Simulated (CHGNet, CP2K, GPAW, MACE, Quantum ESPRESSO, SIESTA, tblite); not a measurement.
# Predicting plane-wave site energies from CP2K double zeta, PBE: a vacancy of Zr in amorphous ZrO2 at 5.20 g/cm^3 (84 atoms)

Density of this cell: 5.20 g/cm³. The cell holds 84 atoms: 28 Zr and 56 O. Its edges and angles: a = 10.328 Å, b = 10.328 Å, c = 10.328 Å, α = 90.0°, β = 90.0°, γ = 90.0°. 84 atoms (28 Zr, 56 O) placed at random at 5.2 g/cm³, melted at 5000 K for 10 ps at fixed volume with the Morse and Coulomb pair potential with partial charges (Pedone, Malavasi, Menziani, Cormack and Segre, J. Phys. Chem. B 110, 11780 (2006)). Quenched from 5000 K to 300 K at 50 K/ps and fixed volume, held 5 ps, then minimised at fixed cell. Then the atoms were relaxed with MACE MP-0b3 medium in the fixed cell.

Calculated with Quantum ESPRESSO 7.5: PBE; plane waves, SSSP efficiency, 60/480 Ry; k-points Γ. PBE; DZVP-MOLOPT-SR, GTH-PBE potentials, 600 Ry; k-points Γ. Each row is one cell with a vacancy of Zr, relaxed with MACE MP-0b3 medium; both levels solve the same cells, and energies are counted from site Zr10 at each level.

```
energy from CP2K double zeta, PBE (eV)  energy from plane waves (eV)  site
                                 0.000                             0  Zr10
                                 1.315                             ?     ?
                                 1.328                         1.334   Zr6
                                 1.686                         1.603  Zr11
                                 1.720                         1.683  Zr19
```

Task: Fit a straight line to the rows given and interpolate to the withheld row.

**Working.**

Take u as the energy from CP2K double zeta, PBE and v as that from plane waves.

| u (eV) | v (eV) |
| --- | --- |
| 0 | 0 |
| 1.32785 | 1.33363 |
| 1.68620 | 1.60293 |
| 1.72041 | 1.68334 |

With n = 4: mean u = 1.18361, mean v = 1.15497, Σ(u − ū)² = 1.9625, Σ(u − ū)(v − v̄) = 1.9016. Slope b = 1.9016 / 1.9625 = 0.96896; intercept a = v̄ − b ū = 0.0080998.

At the withheld site u = 1.315, and v = a + b u.

Prediction at 1.315: 1.282 eV. The run gave 1.267 eV, so the fit is high by 0.015 eV (1.2 % of the value).

The slope of 0.97 says that CP2K double zeta, PBE spreads the sites about as widely as plane waves do. Taken as it stands, without the line, its value misses the withheld site by 0.048 eV. Among the rows given, the largest miss of the fit is at 1.686, by 0.039 eV (2.3 % of the range of the table).

Limits: Few sites, one cell. The geometries are those of MACE MP-0b3 medium, not of DFT.

Wall times in the study that this comes from, which may hold more runs than are used here, on shared hosts:

| program | run | level | formula | atoms | k-mesh | basis | hardware | runs | wall time |
| --- | --- | --- | --- | --- | --- | --- | --- | --- | --- |
| Quantum ESPRESSO's pw.x | SCF | PBE | ZrO2 | 84 | 1×1×1 | – | 4 MPI ranks of Arm Neoverse V2 | 1 | 4 min |
| Quantum ESPRESSO's pw.x | SCF | PBE | Zr27O56 | 83 | 1×1×1 | – | 4 MPI ranks of Arm Neoverse V2 | 5 | 7.3 to 8.8 min each |

[Logs are printed without paths, hosts, clocks, repeated set-up lines and the standing remarks that a program may print on its own settings, such as how far it seeks lower states.]

[Hosts, paths, dates, database ids (printed as entryN), source tags and the programs' standing remarks are cut or masked in the printed files.]
